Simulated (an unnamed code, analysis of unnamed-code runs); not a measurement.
# MgS (Fm-3m): V_Mg, q = −1, part 2 of 2

How does the lattice of MgS (Fm-3m) respond to V_Mg at charge −1, and which states lie at the filling edge? The model is a cell of 54 host atoms with 1 Mg taken out.

unnamed code; plane-wave PAW DFT, PBEsol; relaxation and single points of a defect supercell at fixed charge in a uniform background.

So far: Starting point; Geometry, PBEsol.

## Step 3: Levels and charges at this geometry

Level of this step: plane-wave PAW DFT, PBEsol; single point of a charged defect supercell on the structure relaxed with PBEsol (unnamed code).

The relaxed structure is kept and the sampling changed to a 2×2×2 shifted mesh. This run also reports how far each state near the gap is spread, and the spin density at the nuclei.

The sampling is now a 2×2×2 shifted mesh.

File qm1_M1.point/input.yaml:

```yaml
crystal:
  checkpoint: "../qm1_M1.relax_smeared.run"
  host: checkpoint
total_charge: -1
basis:
  ecutwfc: 420
  xc_grid: 2
hamiltonian:
  xc: pbesol
kpoints:
  mp_grid: { grid: [2, 2, 2], shift: [0.5, 0.5, 0.5] }
magnetization:
  spin_polarized: true
  initial_magnetization: 1
  spin_locking: { lock_magnetization: hard }
scf:
  occupations: { method: fermi_dirac, width: 0.01 }
  max_iter: 100
output:
  forces: true
  eigenvalues: true
  charged_corrections:
    epsilon: 5.53
    static_epsilon: 14.81
    defect_position: [0.666667, 0.666667, 0.333333]
  eigenstates: { localisation: true }
  populations: true
  efg: {}
checkpoint:
  read: "../qm1_M1.relax_smeared.run"
  write: "../qm1_M1.point.run"
  compress: false
  write_wavefunctions: false
  write_every: 100000
```

Started as:

```
$ dft run input.yaml --threads 4 --pin off --max-ram 7536MiB --backend cpu --events-out ev --progress --plain --runs-dir out
```

Numbers of over 12 decimals in the logs are rounded to 6 here.

The log of the run:

```text
[...]
crystal.checkpoint: the structure is that of <dir>, a `relax` run, at its step 5: its result, under pbesol at a charge of -1 e; 53 atoms read, 0 with a starting moment; crystal.structure_sha256 for this input is
[...]
Crystal: 53 atoms, lattice volume = 939.229 Å³
Basis set: ecut = 420 eV, 18197 PW (Γ), exchange–correlation on 150×150×150 points (8 copies of the dense FFT grid, shifted against one another)
Bands: 265, of which v1, the nominal top of the filled ones, is band 212 counted from 1 (211 counted from 0)
Symmetry: 1 space group operations
[...]
k-points: 4 of 8 (time reversal used)
[...]
Starting moments: Σ|m| = 1 μB on 53 of 53 sites; this step starts from the density that it was given
[...]
SCF iter   1: F=—  HF=-73674.152320 eV  |F-HF|=—  |Δ(HF+E_count)|=         —  Δρ=2.44e-3 (↑2.28e-3 ↓2.44e-3)  dr2=3.49e-1  dr2_m=1.81e-3  M=1.000 μB ∫|m|=1.046 μB  β_m=0.30  ethr=8.22e-5  ⟨swp⟩=11.0  Hψ=15733  notcnv=0  defer=38
[...]
spin=Collinear: Resta preconditioning applied to the charge; magnetization (m = ρ↑ − ρ↓) channel mixes plain (no charge-response kernel on spin).
SCF iter   2: F=—  HF=-73674.084670 eV  |F-HF|=—  |Δ(HF+E_count)|=   6.77e-2  Δρ=1.57e-3 (↑1.45e-3 ↓1.57e-3)  dr2=1.42e-1  dr2_m=9.89e-4  M=1.000 μB ∫|m|=1.046 μB  β_m=0.56  ethr=8.22e-5  ⟨swp⟩=2.0  Hψ=2496  notcnv=0  defer=277
[...]
SCF iter   8: F=-73674.043984 eV  HF=-73674.043984 eV  |F-HF|=3.98e-8  |Δ(HF+E_count)|=   2.99e-7  Δρ=6.56e-7 (↑6.56e-7 ↓6.50e-7)  dr2=2.77e-8  dr2_m=1.38e-10  M=1.000 μB ∫|m|=1.049 μB  ethr=2.36e-11  ⟨swp⟩=16.1  Hψ=10908  notcnv=0
SCF 1 converged in 8 iterations: F = -73674.043984 eV  dr2 = 2.77e-8
[...]
SCF converged after 8 iterations
Stability checked in part: among states of this total moment the steps that led to this state did not find it unstable. No probe was made; neither looks for a lower state of another moment (fixed_total_moment; see scf.lower_state_search)
Magnetization: 1.0000 μB (212.0000 up, 211.0000 down)
Absolute magnetization: 1.0477 μB (∫|ρ↑−ρ↓|, with the PAW one-centre terms)
[...]
Per-site moments (μB) at R_I (Å): [(0.00137875, 1.020350), (0.029151, 1.065229), (0.000194396, 1.065256), [... 50 left out ...]
Free energy (F): -73674.043984 eV
[...]
Internal energy: -73674.038942 eV  (E = F + TS)
E sigma→0 (E₀):  -73674.041463 eV
Entropy (-TS):   -0.005042 eV (-0.095 meV/atom)
Fermi energy:    6.232533 (↑ 7.780487, ↓ 6.226428) eV
[...]
--- Forces (eV/Å), atoms counted from 1 ---
  atom   1  Mg     0.02031973     0.02192859     0.05761267
  atom   2  S     -0.01708776    -0.01835624     0.00646196
  [... 6 atoms left out ...]
  atom   9  Mg     0.00974869    -0.01340179     0.00008359
  [... 3 atoms left out ...]
  atom  13  Mg     0.01257392    -0.00032797    -0.01421833
  [... 1 atom left out ...]
  atom  15  Mg    -0.00436059     0.01293063     0.01557472
  [... 12 atoms left out ...]
  atom  28  S      0.01555133     0.01626421     0.21211779
  [... 3 atoms left out ...]
  atom  32  S      0.01460885     0.21156695     0.01596993
  [... 1 atom left out ...]
  atom  34  S     -0.21506918    -0.01331463    -0.01489628
  [... 9 atoms left out ...]
  atom  44  S      0.21412144     0.01476292     0.01605291
  [... 1 atom left out ...]
  atom  46  S     -0.01375192    -0.21530963    -0.01563918
  [... 3 atoms left out ...]
  atom  50  S     -0.01509922    -0.01548371    -0.21221552
  [... 1 atom left out ...]
  atom  52  Mg     0.01416579     0.01229408    -0.00417177
  [... 1 atom left out ...]
  max |Σ_I F_I| component: 4.68e-6 eV/Å
--- PAW observables at the nuclei: V_zz in 10²¹ V/m², potentials from the cell's mean, atoms counted from 1 ---
  [... 16 lines on atoms farther from the defect left out ...]
  atom   9  Mg V_zz =    +0.197407   η = 0.8832   by run symmetry: allowed
            electrostatic potential = -1100.673433 V   contact ρ = 7762.248134 e/Å³   contact ρ_s (e/Å³): all electrons -0.017496, valence -0.016984
  [... 6 lines on atoms farther from the defect left out ...]
  atom  13  Mg V_zz =    +0.198104   η = 0.8699   by run symmetry: allowed
[...]
atom  15  Mg V_zz =    +0.205614   η = 0.8197   by run symmetry: allowed
[...]
atom  28  S  V_zz =    -2.170353   η = 0.1766   by run symmetry: allowed
[...]
atom  32  S  V_zz =    -2.158203   η = 0.1747   by run symmetry: allowed
[...]
atom  34  S  V_zz =    -2.178271   η = 0.1779   by run symmetry: allowed
[...]
atom  44  S  V_zz =    -2.169459   η = 0.1748   by run symmetry: allowed
[...]
atom  46  S  V_zz =    -2.182947   η = 0.1778   by run symmetry: allowed
[...]
atom  50  S  V_zz =    -2.173096   η = 0.1791   by run symmetry: allowed
[...]
atom  52  Mg V_zz =    +0.206407   η = 0.8161   by run symmetry: allowed
[...]
--- Charged-cell corrections in eV (Makov–Payne, q = -1.000 e, ε = 5.530 of the electrons, 14.810 with the ions) ---
[...]
E_corr1          = +0.383983  (monopole, q²α_M/2εL)
  F Makov-Payne    = n/a  (the rows are of the electrons' constant alone; dft place-levels tells what screens the charge)
[...]
--- Band table (eV; the first three rows and the last of 8) ---
[...]
[... further k-points left out ...]
--- Löwdin populations: 53 sites ---
  site symbol       q [e]    m [muB]
     0     Mg      8.5723    -0.0010
     1      S      7.2695     0.0384
  [... 6 atoms left out ...]
     8     Mg      8.5637    -0.0011
  [... 3 atoms left out ...]
    12     Mg      8.5637    -0.0011
  [... 1 atom left out ...]
    14     Mg      8.5636    -0.0011
  [... 12 atoms left out ...]
    27      S      7.2283     0.0737
  [... 3 atoms left out ...]
    31      S      7.2278     0.0744
  [... 1 atom left out ...]
    33      S      7.2287     0.0731
  [... 9 atoms left out ...]
    43      S      7.2282     0.0738
  [... 1 atom left out ...]
    45      S      7.2289     0.0728
  [... 3 atoms left out ...]
    49      S      7.2285     0.0733
  [... 1 atom left out ...]
    51     Mg      8.5636    -0.0011
  [... 1 atom left out ...]
  spilling = 0.009780 (of n_electrons = 423.000000)
```

The job ended after 2.2 min (4 threads of Arm Neoverse V2, shared host; peak memory 4.9 GiB).

In the SCF lines HF is the Harris–Foulkes energy and dr2 the Hartree energy of the density residual, in eV; the loop may stop once dr2 is under the threshold and the program's other checks hold. Hψ counts applications of the Hamiltonian.

Under PBEsol at a 2×2×2 shifted mesh the largest force component on this structure is 0.22 eV/Å, so it isn't at rest in these settings.

From eigenstates.tsv, first k-point; energies on the run's zero. The participation number counts the atoms that a state is spread over, of 53; bands count from 0.

| spin | band | energy (eV) | occupation | participation | largest share on | share |
| --- | --- | --- | --- | --- | --- | --- |
| down | 204 | 5.792 | 1.00 | 28.6 | S14 | 0.05 |
| down | 205 | 5.829 | 1.00 | 21.8 | S32 | 0.08 |
| down | 206 | 5.872 | 1.00 | 24.6 | S6 | 0.09 |
| down | 207 | 5.872 | 1.00 | 24.6 | S6 | 0.09 |
| down | 208 | 6.109 | 1.00 | 13.7 | S34 | 0.15 |
| down | 209 | 6.109 | 1.00 | 13.7 | S46 | 0.15 |
| down | 210 | 6.271 | 0.01 | 27.2 | S28 | 0.07 |
| down | 211 | 6.271 | 0.01 | 27.2 | S32 | 0.07 |
| down | 212 | 9.834 | 0.00 | 40.2 | Mg41 | 0.04 |
| down | 213 | 9.834 | 0.00 | 40.2 | Mg17 | 0.05 |
| down | 214 | 9.868 | 0.00 | 29.7 | Mg5 | 0.09 |
| up | 206 | 5.838 | 1.00 | 24.8 | S6 | 0.09 |
| up | 207 | 5.838 | 1.00 | 24.8 | S6 | 0.09 |
| up | 208 | 6.040 | 1.00 | 14.8 | S34 | 0.15 |
| up | 209 | 6.040 | 1.00 | 14.8 | S46 | 0.13 |
| up | 210 | 6.220 | 1.00 | 29.0 | S28 | 0.07 |
| up | 211 | 6.220 | 1.00 | 28.9 | S44 | 0.06 |
| up | 212 | 9.825 | 0.00 | 40.2 | Mg41 | 0.04 |
| up | 213 | 9.825 | 0.00 | 40.2 | Mg17 | 0.05 |
| up | 214 | 9.862 | 0.00 | 29.7 | Mg5 | 0.09 |
| up | 215 | 10.131 | 0.00 | 43.7 | Mg3 | 0.04 |
| up | 216 | 10.131 | 0.00 | 43.7 | Mg21 | 0.04 |

Valence electrons by atom (Löwdin), nearest atoms first, with the excess over far atoms of the same element, which can also hold differences between inequivalent host sites (the log counts sites from 0):

| atom | distance from the centre (Å) | electrons | excess |
| --- | --- | --- | --- |
| S50 | 2.70 | 7.229 | -0.045 |
| S46 | 2.70 | 7.229 | -0.044 |
| S44 | 2.70 | 7.228 | -0.045 |
| S28 | 2.70 | 7.228 | -0.045 |
| S34 | 2.70 | 7.229 | -0.045 |
| S32 | 2.70 | 7.228 | -0.045 |
| Mg15 | 3.59 | 8.564 | -0.004 |
| Mg9 | 3.59 | 8.564 | -0.004 |

The largest moments in the atoms' spheres: S32 0.05, S44 0.05, S28 0.05, S50 0.05, S34 0.05, S46 0.05 μB.

Isotropic hyperfine couplings from the contact spin densities (Fermi contact term with core polarisation, no dipolar part), the largest:

| atom | isotope | distance from the centre (Å) | contact spin density (e/Å³) | A (MHz) |
| --- | --- | --- | --- | --- |
| S32 | 33S | 2.70 | 0.0339 | 1.7 |
| S44 | 33S | 2.70 | 0.0336 | 1.7 |
| S28 | 33S | 2.70 | 0.0335 | 1.7 |
| S50 | 33S | 2.70 | 0.0333 | 1.7 |
| S34 | 33S | 2.70 | 0.0332 | 1.7 |
| S46 | 33S | 2.70 | 0.0331 | 1.7 |
| S2 | 33S | 5.78 | 0.0149 | 0.8 |
| S24 | 33S | 5.79 | 0.0148 | 0.8 |
| Mg33 | 25Mg | 3.60 | -0.0185 | 0.8 |
| S12 | 33S | 5.78 | 0.0147 | 0.7 |

From the caveats of place-levels on the PBEsol run of this state at a 2×2×2 shifted mesh, each cut to its opening words:

- charge −1 (1 μB): it parts from the run at its places by a charge that spreads by about 3.4 Å along one vector (1.6 Å or more is wide), by its potential at epsilon 5.53, taken [...]
- charge −1 (1 μB): its alignment with the host at atomic sites is doubtful: the cell is too small to show whether the defect's potential has decayed: take a larger one

## Step 4: Results

| Item | Value |
| --- | --- |
| charge | −1 |
| total moment | 1.00 μB, locked in the input |
| energy gained in the first finished relaxation of this state as set up | 0.77 eV, from the randomly displaced start |
| largest displacement from the ideal sites | 0.11 Å |
| atoms nearest to the centre | S 2.70, S 2.70, S 2.70, S 2.70, S 2.70, S 2.70 Å |
| states at the filling edge | filled in part |
| largest moment in an atom's sphere | 0.05 μB on S32; 5 others come within a tenth of that |

In words: At charge −1 the cell relaxes by 0.77 eV from its start (a figure that depends in part on that start) in its first finished relaxation; after the last one (PBEsol) atoms stand up to 0.11 Å from the ideal sites. place-levels (PBEsol) holds charge −1 at 1 μB, and puts (0/−1) at 0.15 eV above the valence top, with a gap of 2.73 eV. The energy fell by 0.773 eV from the randomly displaced start; against the sites as typed, S46 ends farthest off, by 0.11 Å, once the mean shift is taken out. Against a neutral run at the same places, place-levels reads the difference in charge as wide (3.37 Å where it is widest against the cell, wide from 1.55 Å); the carrier so read can be that of either run. Under PBEsol at a 2×2×2 shifted mesh, some levels at the filling edge are filled in part, under a smearing of 0.01 eV. Under PBEsol the spin or a carrier reads as spread out; as far as it is, those hyperfine couplings shrink as the cell grows and aren't those of a centre alone. What this leaves open: PBEsol makes the gap too small and tends to spread out bound carriers; force components of up to 0.22 eV/Å remain in a run at the final settings.

[Logs are printed without paths, hosts, clocks, repeated set-up lines and the standing remarks that a program may print on its own settings, such as how far it seeks lower states.]

[Hosts, paths, dates, database ids (printed as entryN), source tags and the programs' standing remarks are cut or masked in the printed files.]

[A defect's name tells the site on which it was built; relaxed atoms can leave that site.]

[For some hosts the program warned that the k-mesh of the response run may be too coarse for force constants and the static dielectric constant; such warnings are not shown here.]
